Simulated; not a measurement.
# ZnGeN2 (Pna2_1): G0W0 under other settings, part 2 of 2

A base run on ZnGeN2 (Pna2_1), then changed inputs.

G0W0 on LDA, plane waves, PAW; PAW set soft_1. Known limits of the many-body steps: not at the basis limit; d shell near the gap, gap tends to lie low; no spin-orbit coupling; coarse k mesh.

So far. Step 2 (The base run: 2×2×2 mesh, 465 empty bands, screening to …): The gap on the mesh goes from 1.83 eV to 2.99 eV, a correction of +1.16 eV. Between the two edge states, bare exchange in place of the xc potential would open the gap by 8.88 eV, and correlation takes back 7.72 eV. Step 3 (Variant: larger pair-density box): The G0W0 gap on the mesh is 2.989 eV.

### Step 4. Variant: all filled levels at the zone centre

input.yaml

```yaml
crystal:
  lattice:
    - [5.454, 0.0, 0.0]
    - [0.0, 6.441, 0.0]
    - [0.0, 0.0, 5.194]
  atoms:
    - { symbol: Zn, position: [0.0843486068, 0.6248769667, -0.0005275035] }
    - { symbol: Zn, position: [0.9156513932, 0.3751230333, 0.4994724965] }
    - { symbol: Zn, position: [0.4156513932, 0.1248769667, 0.4994724965] }
    - { symbol: Zn, position: [0.5843486068, 0.8751230333, -0.0005275035] }
    - { symbol: Ge, position: [0.0770975227, 0.1254331051, -0.0002109322] }
    - { symbol: Ge, position: [0.9229024773, 0.8745668949, 0.4997890678] }
    - { symbol: Ge, position: [0.4229024773, 0.6254331051, 0.4997890678] }
    - { symbol: Ge, position: [0.5770975227, 0.3745668949, -0.0002109322] }
    - { symbol: "N", position: [0.0667369332, 0.1109544762, 0.3597355491] }
    - { symbol: "N", position: [0.9332630668, 0.8890455238, 0.8597355491] }
    - { symbol: "N", position: [0.4332630668, 0.6109544762, 0.8597355491] }
    - { symbol: "N", position: [0.5667369332, 0.3890455238, 0.3597355491] }
    - { symbol: "N", position: [0.0967660613, 0.6393794508, 0.3910028866] }
    - { symbol: "N", position: [0.9032339387, 0.3606205492, 0.8910028866] }
    - { symbol: "N", position: [0.4032339387, 0.1393794508, 0.8910028866] }
    - { symbol: "N", position: [0.5967660613, 0.8606205492, 0.3910028866] }
kpoints:
  mp_grid: { grid: [2, 2, 2] }
hamiltonian:
  xc: lda
  pseudopotentials: { kind: paw, paw: { folder: soft_1 }, xc_functional: pbe }
scf:
  occupations: { method: fixed }
gw:
  n_empty_bands: 414
  ecut_chi: 100
  qp_bands: [lowest, c2]
  qp_kpoints: [[0, 0, 0]]
  screening: { model: contour_deformation }
```

Run with:

```bash
> dft run input.yaml --threads 3 --pin off --max-ram 92160MiB --backend cuda --events-out ev --progress --plain --runs-dir out --devices 1 --max-vram 13GiB
```

Numbers of over 12 decimals in the logs are rounded to 6 here.

The log of the run:

```text
GPUs: using 1 of 1 available (devices: 1).
[...]
GPU FFT provider: cuFFT
GPU libraries: cuBLAS 13.8.2, cuFFT 12.4.0, cuSOLVER 12.3.4
Crystal: 16 atoms, lattice volume = 182.461 Å³
Basis set: ecut = 420 eV, 3603 PW (Γ)
Bands: 88, of which v1, the nominal top of the filled ones, is band 72 counted from 1 (71 counted from 0)
Symmetry: 4 space group operations
[...]
k-points: 8
[...]
GPU buffer pool allocated for 64800 grid points (all kernels)
[...]
SCF iter   1: F=—  HF=-32848.845188 eV  |F-HF|=—  |Δ(HF+E_count)|=         —  Δρ=9.74e-2  dr2=1.66e1  ethr=3.10e-3  ⟨swp⟩=4.6  Hψ=2465  notcnv=0  defer=98
[...]
SCF iter  10: F=-32843.913894 eV  HF=-32843.913894 eV  |F-HF|=7.46e-8  |Δ(HF+E_count)|=   1.70e-7  Δρ=7.05e-6  dr2=9.39e-8  ethr=6.94e-11  ⟨swp⟩=11.4  Hψ=2835  notcnv=0
SCF 1 converged in 10 iterations: F = -32843.913894 eV  dr2 = 9.39e-8
[...]
G₀W₀ screening: q 1/8
[... further progress lines ...]
SCF converged after 10 iterations
Free energy (F): -32843.913894 eV
[...]
Internal energy: -32843.913894 eV  (E = F + TS)
E sigma→0 (E₀):  -32843.913894 eV
Fermi energy:    9.343929 eV
[...]
--- Band table (eV; the first three rows and the last of 8) ---
  k-point 0: bands = [... 68 lower, 8.8191, 9.2480, 9.2734, 9.3439, 11.1771, 13.4387, 14.2073, 14.4812, ... 12 higher]
  k-point 1: bands = [... 68 lower, 8.8912, 8.8912, 8.9706, 8.9706, 13.2573, 13.2573, 13.5646, 13.5646, ... 12 higher]
[...]
0     5    -14.7762   -61.7663    10.7619   -46.9589  0.7309   -18.9795   -18.8217  root ?
     0     6    -14.7473   -61.9198    10.7381   -47.1142  0.7323   -18.9755   -18.8148  root ?
     0     7    -14.7428   -61.9222    10.7386   -47.1175  0.7319   -18.9669   -18.8089  root ?
     0     8    -14.7138   -62.1736    10.7148   -47.3577  0.7335   -18.9790   -18.8150  root ?
[...]
0    21     -7.2673   -26.3251     8.8422   -16.7761  0.6619    -7.9974    -7.9740  root
     0    22     -5.6224   -27.3185     8.4826   -18.0724  0.6892    -6.4092    -6.3859  root
     0    23     -5.5552   -27.3200     8.4824   -18.0845  0.6898    -6.3294    -6.3083  root
     0    24     -4.2693   -28.3051     8.5050   -18.9998  0.6864    -5.0882    -5.0696  root
     0    25     -4.2557   -28.2849     8.5111   -18.9884  0.6864    -5.0579    -5.0411  root
     0    26     -3.9814   -28.5494     8.4628   -19.2977  0.6909    -4.7894    -4.7704  root
     0    27     -3.8506   -28.9385     8.4792   -19.6463  0.6928    -4.6847    -4.6637  root
     0    28     -3.8419   -28.9318     8.4933   -19.6353  0.6926    -4.6614    -4.6450  root
[...]
0    50      4.2487   -48.3706     9.1572   -37.6195  0.7078     2.4569     2.6548  root ?
     0    51      4.2746   -48.5701     9.1851   -37.8138  0.7049     2.5211     2.7033  root ?
     0    52      4.2958   -51.0011     9.2195   -39.7319  0.7083     2.3854     2.2462  root ?
     0    53      4.6442   -44.1391     8.2053   -34.5037  0.7116     3.0932     3.2141  root ?
[...]
0    71      9.2734   -25.9690     3.6276   -22.0428  0.7532     8.9727     8.9748  root
     0    72      9.3439   -26.1007     3.6985   -22.0940  0.7521     9.0335     9.0358  root
     0    73     11.1771   -11.5560    -4.0278   -16.4313  0.7817    12.0453    12.0246  root
     0    74     13.4387   -10.9112    -4.6356   -16.6036  0.7841    14.5349    14.4955  root
```

It took 43 s on 1 × NVIDIA H100 80GB HBM3 (shared by 6 runs) with 3 threads of AMD EPYC 7R13 (Zen 3), shared host; peak memory 1.5 GiB.

Absolute levels on the run's own zero. QP, by row, the first 40 of 74 rows:

```csv
k index,band,KS (eV),Sigma_x (eV),Sigma_c (eV),Vxc (eV),Z,QP linearised (eV),QP (eV),source,doubts
0,1,-14.8,-61.7,10.76,-46.91,0.7312,-19,-18.84,root,energies_apart
0,2,-14.8,-61.7,10.76,-46.9,0.7308,-18.99,-18.83,root,energies_apart
0,3,-14.79,-61.7,10.76,-46.9,0.7313,-18.99,-18.83,root,energies_apart
0,4,-14.78,-61.75,10.76,-46.94,0.7313,-18.98,-18.82,root,energies_apart
0,5,-14.78,-61.77,10.76,-46.96,0.7309,-18.98,-18.82,root,energies_apart
0,6,-14.75,-61.92,10.74,-47.11,0.7323,-18.98,-18.81,root,energies_apart
0,7,-14.74,-61.92,10.74,-47.12,0.7319,-18.97,-18.81,root,energies_apart
0,8,-14.71,-62.17,10.71,-47.36,0.7335,-18.98,-18.82,root,energies_apart
0,9,-14.71,-62.18,10.72,-47.36,0.7338,-18.98,-18.81,root,energies_apart
0,10,-14.7,-62.17,10.72,-47.36,0.7334,-18.97,-18.8,root,energies_apart
0,11,-14.7,-62.2,10.72,-47.38,0.7333,-18.97,-18.8,root,energies_apart
0,12,-14.7,-62.18,10.71,-47.37,0.733,-18.96,-18.8,root,energies_apart
0,13,-14.66,-62.2,10.67,-47.44,0.7309,-18.91,-18.75,root,energies_apart
0,14,-14.65,-62.26,10.68,-47.49,0.731,-18.9,-18.74,root,energies_apart
0,15,-14.65,-62.21,10.68,-47.45,0.7307,-18.89,-18.73,root,energies_apart
0,16,-14.63,-62.33,10.67,-47.56,0.7311,-18.89,-18.73,root,energies_apart
0,17,-14.63,-62.28,10.68,-47.51,0.7309,-18.89,-18.72,root,energies_apart
0,18,-14.63,-62.3,10.68,-47.53,0.731,-18.89,-18.72,root,energies_apart
0,19,-14.63,-62.34,10.67,-47.58,0.7312,-18.88,-18.72,root,energies_apart
0,20,-14.62,-62.35,10.68,-47.57,0.7311,-18.88,-18.72,root,energies_apart
0,21,-7.267,-26.33,8.842,-16.78,0.6619,-7.997,-7.974,root,
0,22,-5.622,-27.32,8.483,-18.07,0.6892,-6.409,-6.386,root,
0,23,-5.555,-27.32,8.482,-18.08,0.6898,-6.329,-6.308,root,
0,24,-4.269,-28.31,8.505,-19,0.6864,-5.088,-5.07,root,
0,25,-4.256,-28.28,8.511,-18.99,0.6864,-5.058,-5.041,root,
0,26,-3.981,-28.55,8.463,-19.3,0.6909,-4.789,-4.77,root,
0,27,-3.851,-28.94,8.479,-19.65,0.6928,-4.685,-4.664,root,
0,28,-3.842,-28.93,8.493,-19.64,0.6926,-4.661,-4.645,root,
0,29,0.2162,-22.4,5.13,-16.88,0.7167,-0.1697,-0.1669,root,
0,30,1.421,-22.07,5.189,-16.42,0.7046,0.9574,0.9625,root,
0,31,2.08,-27.2,5.782,-20.77,0.7069,1.421,1.433,root,
0,32,3.059,-31.14,6.561,-23.63,0.6961,2.081,2.11,root,
0,33,3.213,-29.82,6.166,-22.75,0.6998,2.287,2.316,root,
0,34,3.251,-27.52,5.733,-21,0.7024,2.438,2.456,root,
0,35,3.348,-30.31,6.21,-23.25,0.6976,2.479,2.501,root,
0,36,3.446,-38.77,7.73,-29.79,0.699,2.12,2.192,root,sigma_c_rises
0,37,3.595,-33.91,6.763,-26.15,0.6985,2.558,2.597,root,
0,38,3.718,-45.06,8.797,-34.81,0.698,2.135,2.26,root,"energies_apart,sigma_c_rises"
0,39,3.771,-46.52,9.05,-35.95,0.6985,2.098,2.252,root,"energies_apart,sigma_c_rises"
0,40,3.812,-45.12,8.758,-34.91,0.6992,2.227,2.354,root,"energies_apart,sigma_c_rises"
```

Against the base:

```csv
setting,base,variant
empty bands,465,414
screening cutoff (eV),108,100
levels asked,v4 to c4,lowest to c2
points asked,band edges,"[[0, 0, 0]]"
```

### Step 5. Outcome

```yaml
base: 2.99 eV, 12 s
larger_pair_density_box: 2.99 eV, 41 s
all_filled_levels_at_the_zone_centre: direct gap at the listed points 2.99 eV, 43 s
```

**Reading.** Larger pair-density box: the gap moves by −0.002 eV and the time by a factor of 3.3. The variant differs from the base in empty bands, screening cutoff and ecutfock ratio together, so the change can't be laid to one of them. All filled levels at the zone centre: only the listed points were computed; the least direct gap there is 2.99 eV, with empty bands, screening cutoff, levels asked and points asked changed against the base. All runs here use a coarse mesh and modest cutoffs; they test settings and are not final values. The 2×2×2 mesh is coarse for this cell (its supercell is 10 Å along the shortest edge). The RPA ε∞ on it, from the LDA start, is 7.75, 7.85 and 8.04; such meshes misread the long-range screening, most where the gap is narrow. A d shell, filled or nearly so, lies near the gap. One-shot GW converges very slowly in bands there, not always from below, and on a semilocal start the gap tends to come out low; starts rich in exact exchange can overshoot instead. The many-body steps are scalar-relativistic: spin-orbit coupling is not in them.

[Paths, hosts, dates, memory and timing lines, banners, echoed tables and standing remarks are left out of the program output.]

[Logs are printed without paths, hosts, clocks, repeated set-up lines and the standing remarks that a program may print on its own settings, such as how far it seeks lower states.]

[Runs of the session that timed out or met a known fault of the program may be left out.]

[Cells called generated may have been cut or substituted from an entry of the Crystallography Open Database or the Materials Project.]

[Hosts, paths, dates, database ids (printed as entryN), source tags and the programs' standing remarks are cut or masked in the printed files.]
